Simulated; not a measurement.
# Collinear magnetic orders of NaNiO2, part 2 of 2

A self-consistent run ends on one state, which hangs on the start. Several orders of NaNiO2 are therefore started and their energies compared.

Plane-wave spin-polarised DFT; first run at PBEsol with U = 6 eV on Ni d; each input names its own settings.

So far, largest site moment (μB): step 2 (start 1: ferro +) 1.13; step 3 (order 2, typed as antiferro q=(0,1/2,0) +−) 1.09; step 4 (run 3 (antiferro q=(1/2,1/2,0) +−)) 1.13.

### Step 5. Order 4, typed as antiferro q=(1/2,1/2,1/2) +−

Level of this step: PBEsol with U = 6 eV on Ni d; plane-wave spin-polarised DFT, collinear, PAW, self-consistent single point; PAW set soft_1.

To compare like with like, the orbital state of the lowest run so far is carried over.

This order needs a doubled cell of 8 atoms.

This run holds the same structure in another cell (c 5.590 → 5.474 Å, α 110.5 → 82.6°, β 108.0 → 76.3°).

Input file input.yaml:

```yaml
crystal:
  lattice:
    - [5.33, -2.86, 0.0]
    - [5.33, 0.0, 0.0]
    - [0.7073407388, -1.43, 5.2359975379]
  atoms:
    - { symbol: Na, position: [0.75, 0.5, 0.5] }
    - { symbol: Na, position: [0.25, 0.5, 0.5] }
    - { symbol: Ni, position: [0.0, 0.0, 0.0], spin: 2.0 }
    - { symbol: Ni, position: [0.5, 0.0, 0.0], spin: -2.0 }
    - { symbol: O, position: [0.6025, 0.278, 0.795] }
    - { symbol: O, position: [0.1025, 0.278, 0.795] }
    - { symbol: O, position: [0.8975, 0.722, 0.205] }
    - { symbol: O, position: [0.3975, 0.722, 0.205] }
magnetization:
  spin_polarized: true
kpoints:
  mp_grid: { grid: [11, 11, 11] }
hamiltonian:
  xc: pbesol
  hubbard:
    occupation_matrices:
      a1_more:
        matrix:
          - [0.9979, -0.0006, 0.0, -0.0004, 0.0]
          - [-0.0006, 0.9952, 0.0, -0.0019, 0.0]
          - [0.0, 0.0, 0.8253, 0.0, 0.1227]
          - [-0.0004, -0.0019, 0.0, 0.9967, 0.0]
          - [0.0, 0.0, 0.1227, 0.0, 0.9108]
      a1_less:
        matrix:
          - [0.9931, 0.0342, 0.0, 0.0288, 0.0]
          - [0.0342, 0.536, 0.0, -0.372, 0.0]
          - [0.0, 0.0, 0.5734, 0.0, 0.2903]
          - [0.0288, -0.372, 0.0, 0.6963, 0.0]
          - [0.0, 0.0, 0.2903, 0.0, 0.7968]
    sites:
      - { site: 2, l: d, u_eff: 6.0, starting_ns: [{ spin: up, occupation_matrix: a1_more }, { spin: down, occupation_matrix: a1_less }] }
      - { site: 3, l: d, u_eff: 6.0, starting_ns: [{ spin: up, occupation_matrix: a1_less }, { spin: down, occupation_matrix: a1_more }] }
    projectors: ortho-atomic
  pseudopotentials: { kind: paw, paw: { folder: soft_1 }, xc_functional: pbe }
scf:
  occupations: { method: fermi_dirac, width: 0.05 }
  lower_state_search: "off"
checkpoint:
  write: ground.run
  compress: false
  write_wavefunctions: false
  write_every: 100000
```

Command:

```
dft run input.yaml --threads 4 --pin off --max-ram 8192MiB --backend cpu --events-out ev --progress --plain --runs-dir out
```

Numbers of over 12 decimals in the logs are rounded to 6 here.

The log of the run:

```text
[...]
Crystal: 8 atoms, lattice volume = 79.816 Å³
Basis set: ecut = 420 eV, 1547 PW (Γ), FFT grids on a1−a2, a2, a3
Bands: 50, of which v1, the nominal top of the filled ones, is band 39 counted from 1 (38 counted from 0)
Symmetry: 4 space group operations
[...]
k-points: 366 of 1331
[...]
Starting moments: Σ|m| = 4 μB on 2 of 8 sites
[...]
Free energy (F): -16799.485151 eV
[...]
Internal energy: -16799.482256 eV  (E = F + TS)
E sigma→0 (E₀):  -16799.483703 eV
Entropy (-TS):   -0.002894 eV (-0.362 meV/atom)
Fermi energy:    8.647512 eV
[...]
--- Specified on-site occupations, and those of the state reported ---
  electrons in the specified blocks: 16.6430 specified, 16.6446 found
[...]
Occupation matrices written to <dir>
[key lines of the parts left out:]
SCF converged after 16 iterations
Magnetization: 0.0000 μB (39.0000 up, 39.0000 down)
```

Wall time 33 s (4 threads of Arm Neoverse V1, shared host); peak memory 2 GiB; 2.1 min of CPU time.

The run ends antiferromagnetic, with moments up to 1.12 μB, 0.173 meV an atom above the first run in free energy.

### Step 6. Start 5: antiferro q=(0,0,1/2) +−

The shells start from the occupation matrices of the lowest run so far, in the hope that the orders share one orbital state.

The cell is doubled to 8 atoms to hold this order.

This run holds the same structure in another cell (a 6.049 → 3.024 Å, b 5.330 → 3.024 Å, c 5.474 → 11.180 Å, α 82.6 → 108.0°, β 76.3 → 108.0°, γ 28.2 → 56.4°).

input.yaml, the sections that differ from step 5:

```yaml
crystal:
  lattice:
    - [2.665, -1.43, 0.0]
    - [2.665, 1.43, 0.0]
    - [-3.9153185224, 0.0, 10.4719950758]
  atoms:
    - { symbol: Na, position: [0.5, 0.5, 0.25] }
    - { symbol: Na, position: [0.5, 0.5, 0.75] }
    - { symbol: Ni, position: [0.0, 0.0, 0.0], spin: 2.0 }
    - { symbol: Ni, position: [0.0, 0.0, 0.5], spin: -2.0 }
    - { symbol: O, position: [0.278, 0.278, 0.3975] }
    - { symbol: O, position: [0.278, 0.278, 0.8975] }
    - { symbol: O, position: [0.722, 0.722, 0.1025] }
    - { symbol: O, position: [0.722, 0.722, 0.6025] }
kpoints:
  mp_grid: { grid: [12, 12, 3] }
# magnetization, hamiltonian, scf, checkpoint: as in step 5
```

The log of the run:

```text
[...]
Crystal: 8 atoms, lattice volume = 79.816 Å³
Basis set: ecut = 420 eV, 1543 PW (Γ)
Bands: 50, of which v1, the nominal top of the filled ones, is band 39 counted from 1 (38 counted from 0)
Symmetry: 4 space group operations
[...]
k-points: 121 of 432
[...]
Starting moments: Σ|m| = 4 μB on 2 of 8 sites
[...]
Free energy (F): -16799.480735 eV
[...]
Internal energy: -16799.474085 eV  (E = F + TS)
E sigma→0 (E₀):  -16799.477410 eV
Entropy (-TS):   -0.006650 eV (-0.831 meV/atom)
Fermi energy:    8.725763 eV
[...]
--- Specified on-site occupations, and those of the state reported ---
  electrons in the specified blocks: 16.6430 specified, 16.6456 found
[...]
Occupation matrices written to <dir>
[key lines of the parts left out:]
SCF converged after 21 iterations
Magnetization: 0.0000 μB (39.0000 up, 39.0000 down)
```

Run time: 30 s. Hardware: 4 threads; peak memory 1 GiB.

The run ends antiferromagnetic, with moments up to 1.12 μB, 0.725 meV an atom above the first run in free energy.

### Step 7. Order 6, typed as ferro +

An open shell under U can end in several orbital states, so this order is run again from the occupation matrices of the lowest run so far.

Input file input.yaml:

```yaml
crystal:
  lattice:
    - [2.665, -1.43, 0.0]
    - [2.665, 1.43, 0.0]
    - [-1.9576592612, 0.0, 5.2359975379]
  atoms:
    - { symbol: Na, position: [0.5, 0.5, 0.5] }
    - { symbol: Ni, position: [0.0, 0.0, 0.0], spin: 2.0 }
    - { symbol: O, position: [0.278, 0.278, 0.795] }
    - { symbol: O, position: [0.722, 0.722, 0.205] }
magnetization:
  spin_polarized: true
kpoints:
  mp_grid: { grid: [12, 12, 6] }
hamiltonian:
  xc: pbesol
  hubbard:
    occupation_matrices:
      a1_more:
        matrix:
          - [0.9979, -0.0006, 0.0, -0.0004, 0.0]
          - [-0.0006, 0.9952, 0.0, -0.0019, 0.0]
          - [0.0, 0.0, 0.8253, 0.0, 0.1227]
          - [-0.0004, -0.0019, 0.0, 0.9967, 0.0]
          - [0.0, 0.0, 0.1227, 0.0, 0.9108]
      a1_less:
        matrix:
          - [0.9931, 0.0342, 0.0, 0.0288, 0.0]
          - [0.0342, 0.536, 0.0, -0.372, 0.0]
          - [0.0, 0.0, 0.5734, 0.0, 0.2903]
          - [0.0288, -0.372, 0.0, 0.6963, 0.0]
          - [0.0, 0.0, 0.2903, 0.0, 0.7968]
    sites:
      - { site: 1, l: d, u_eff: 6.0, starting_ns: [{ spin: up, occupation_matrix: a1_more }, { spin: down, occupation_matrix: a1_less }] }
    projectors: ortho-atomic
  pseudopotentials: { kind: paw, paw: { folder: soft_1 }, xc_functional: pbe }
scf:
  occupations: { method: fermi_dirac, width: 0.05 }
  lower_state_search: "off"
checkpoint:
  write: ground.run
  compress: false
  write_wavefunctions: false
  write_every: 100000
```

The log of the run:

```text
[...]
Crystal: 4 atoms, lattice volume = 39.908 Å³
Basis set: ecut = 420 eV, 775 PW (Γ)
Bands: 25, of which v1, the nominal top of the filled ones, is band 20 counted from 1 (19 counted from 0)
Symmetry: 4 space group operations
[...]
k-points: 242 of 864
[...]
Starting moments: Σ|m| = 2 μB on 1 of 4 sites
[...]
Free energy (F): -8399.743267 eV
[...]
Internal energy: -8399.739522 eV  (E = F + TS)
E sigma→0 (E₀):  -8399.741395 eV
Entropy (-TS):   -0.003745 eV (-0.936 meV/atom)
Fermi energy:    8.698604 eV
[...]
--- Specified on-site occupations, and those of the state reported ---
  electrons in the specified blocks: 8.3215 specified, 8.3222 found
[...]
Occupation matrices written to <dir>
[key lines of the parts left out:]
SCF converged after 19 iterations
Magnetization: 1.0000 μB (20.0000 up, 19.0000 down)
```

It took 12 s on 4 threads; peak memory 0.65 GiB; 44 s of CPU time.

The run ends ferromagnetic, with moments up to 1.13 μB.

It ends on the same state as the earlier run of this order.

### Step 8. Order 7, typed as antiferro q=(0,1/2,0) +−

The same order again, its shells started from the orbital state of the lowest run.

input.yaml: that of step 7 with these lines changed.

```diff
@@ -3,9 +3,13 @@
     - [2.665, -1.43, 0.0]
-    - [2.665, 1.43, 0.0]
+    - [5.33, 2.86, 0.0]
     - [-1.9576592612, 0.0, 5.2359975379]
   atoms:
-    - { symbol: Na, position: [0.5, 0.5, 0.5] }
+    - { symbol: Na, position: [0.5, 0.25, 0.5] }
+    - { symbol: Na, position: [0.5, 0.75, 0.5] }
     - { symbol: Ni, position: [0.0, 0.0, 0.0], spin: 2.0 }
-    - { symbol: O, position: [0.278, 0.278, 0.795] }
-    - { symbol: O, position: [0.722, 0.722, 0.205] }
+    - { symbol: Ni, position: [0.0, 0.5, 0.0], spin: -2.0 }
+    - { symbol: O, position: [0.278, 0.139, 0.795] }
+    - { symbol: O, position: [0.278, 0.639, 0.795] }
+    - { symbol: O, position: [0.722, 0.361, 0.205] }
+    - { symbol: O, position: [0.722, 0.861, 0.205] }
 magnetization:
@@ -13,3 +17,3 @@
 kpoints:
-  mp_grid: { grid: [12, 12, 6] }
+  mp_grid: { grid: [12, 6, 6] }
 hamiltonian:
@@ -33,3 +37,4 @@
     sites:
-      - { site: 1, l: d, u_eff: 6.0, starting_ns: [{ spin: up, occupation_matrix: a1_more }, { spin: down, occupation_matrix: a1_less }] }
+      - { site: 2, l: d, u_eff: 6.0, starting_ns: [{ spin: up, occupation_matrix: a1_more }, { spin: down, occupation_matrix: a1_less }] }
+      - { site: 3, l: d, u_eff: 6.0, starting_ns: [{ spin: up, occupation_matrix: a1_less }, { spin: down, occupation_matrix: a1_more }] }
     projectors: ortho-atomic
```

The log of the run:

```text
[...]
Crystal: 8 atoms, lattice volume = 79.816 Å³
Basis set: ecut = 420 eV, 1561 PW (Γ)
Bands: 50, of which v1, the nominal top of the filled ones, is band 39 counted from 1 (38 counted from 0)
Symmetry: 2 space group operations
[...]
k-points: 220 of 432
[...]
Starting moments: Σ|m| = 4 μB on 2 of 8 sites
[...]
Free energy (F): -16799.465512 eV
[...]
Internal energy: -16799.461068 eV  (E = F + TS)
E sigma→0 (E₀):  -16799.463290 eV
Entropy (-TS):   -0.004444 eV (-0.556 meV/atom)
Fermi energy:    8.685740 eV
[...]
--- Specified on-site occupations, and those of the state reported ---
  electrons in the specified blocks: 16.6430 specified, 16.6520 found
[...]
Occupation matrices written to <dir>
[key lines of the parts left out:]
SCF converged after 21 iterations
Magnetization: 0.0000 μB (39.0000 up, 39.0000 down)
```

Run time: 48 s. Hardware: 4 threads; peak memory 1.5 GiB.

The run ends antiferromagnetic, with moments up to 1.09 μB, 2.63 meV an atom above the first run in free energy.

It ends on the same state as the earlier run of this order.

### Step 9. The states side by side

Lowest of the starts tried; no proof of the ground state. Ranking, by row:

```csv
typed order,final state,order kept,energy over the lowest (meV an atom),energy (meV a magnetic atom),largest moment (μB),net moment (μB a cell),atoms
"antiferro q=(1/2,1/2,0) +-",antiferromagnetic,yes,0,0,1.129,0,8
ferro +,ferromagnetic,yes,0.333,1.331,1.132,1,4
"antiferro q=(1/2,1/2,1/2) +-",antiferromagnetic,yes,0.506,2.023,1.124,0,8
"antiferro q=(0,0,1/2) +-",antiferromagnetic,yes,1.058,4.23,1.122,0,8
"antiferro q=(0,1/2,0) +-",antiferromagnetic,yes,2.961,11.84,1.088,0,8
```

### Step 10. Check by the couplings

Couplings from a run on the lowest state (constrained moments), for some of the shells:

```csv
pair,distance (Å),mean J (meV),range within the shell (meV)
Ni–Ni,2.86,2.33,0
Ni–Ni,3.02,-0.441,0
Ni–Ni,5.05,0.0162,0
Ni–Ni,5.33,-0.0798,0
Ni–Ni,5.47,0.0256,0
Ni–Ni,5.59,-0.00445,0
Ni–Ni,5.72,0.0400,0
Ni–Ni,6.05,0.925,0
```

With E = −Σ J e·e over ordered pairs, summed pair by pair out to 11.54 Å, the orders cost (meV a magnetic atom):

```csv
typed order,self-consistent,from the couplings
"antiferro q=(1/2,1/2,0) +-",0.0,0.0
ferro +,1.3,3.3
"antiferro q=(1/2,1/2,1/2) +-",2.0,2.0
"antiferro q=(0,0,1/2) +-",4.2,5.0
"antiferro q=(0,1/2,0) +-",11.8,12.4
```

### Step 11. Results

* lowest state found: antiferromagnetic (typed antiferro q=(1/2,1/2,0) +−)
* largest site moment in that state: 1.13 μB
* net moment a cell in that state: 0 μB
* next state: ferromagnetic, 1.33 meV a magnetic atom higher

**Reading.** Of the runs that finished, the antiferromagnetic state from the start «antiferro q=(1/2,1/2,0) +−» lies lowest, with moments up to 1.13 μB, 1.3 meV a magnetic atom below the next, a ferromagnetic state. The two lowest states lie so close that the mesh, the functional or spin–orbit coupling could swap them. The moments on Ni change by no more than 4 % between the orders, so they keep their size. The couplings rank the orders otherwise than the self-consistent runs; why was not tested. These are free energies at a smearing of 0.05 eV.

What this leaves open: The k meshes of the cells are not all equivalent, which blurs small differences. Only free energies at a smearing of 0.05 eV are compared; with states at the Fermi level the differences shift at zero width. Only the starts of this study were tried; further patterns, canted and longer-period orders are not in the ranking. Computed site moments are spin alone, inside a sphere; measured ones hold the orbital part as well. The cell is a database entry; whether it is the phase that this substance takes at low temperature was not checked, so the results belong to this structure alone. The program's own search for lower states was off in the run that this rests on.

Comparison with the measured values:

| quantity | measured | PBEsol with U = 6 eV on Ni d |
| --- | --- | --- |
| moment (Ni) (μB) | 1 | 1.13 (+12.9 %) |

Measured values from arxiv:cond-mat/0409727 (2004).

**Verdict.** The moment is off by +12.9 %. No cell relaxation is part of this session.

[Logs and program files are shortened in this print: banners, set-up blocks, solver, clock and traceback lines can be left out without a mark of their own.]

[Logs are printed without paths, hosts, clocks, repeated set-up lines and the standing remarks that a program may print on its own settings, such as how far it seeks lower states.]

[Hosts, paths, dates, database ids (printed as entryN), source tags and the programs' standing remarks are cut or masked in the printed files.]

[Where a cell is said to come from a database of computed structures, the database is the Materials Project.]
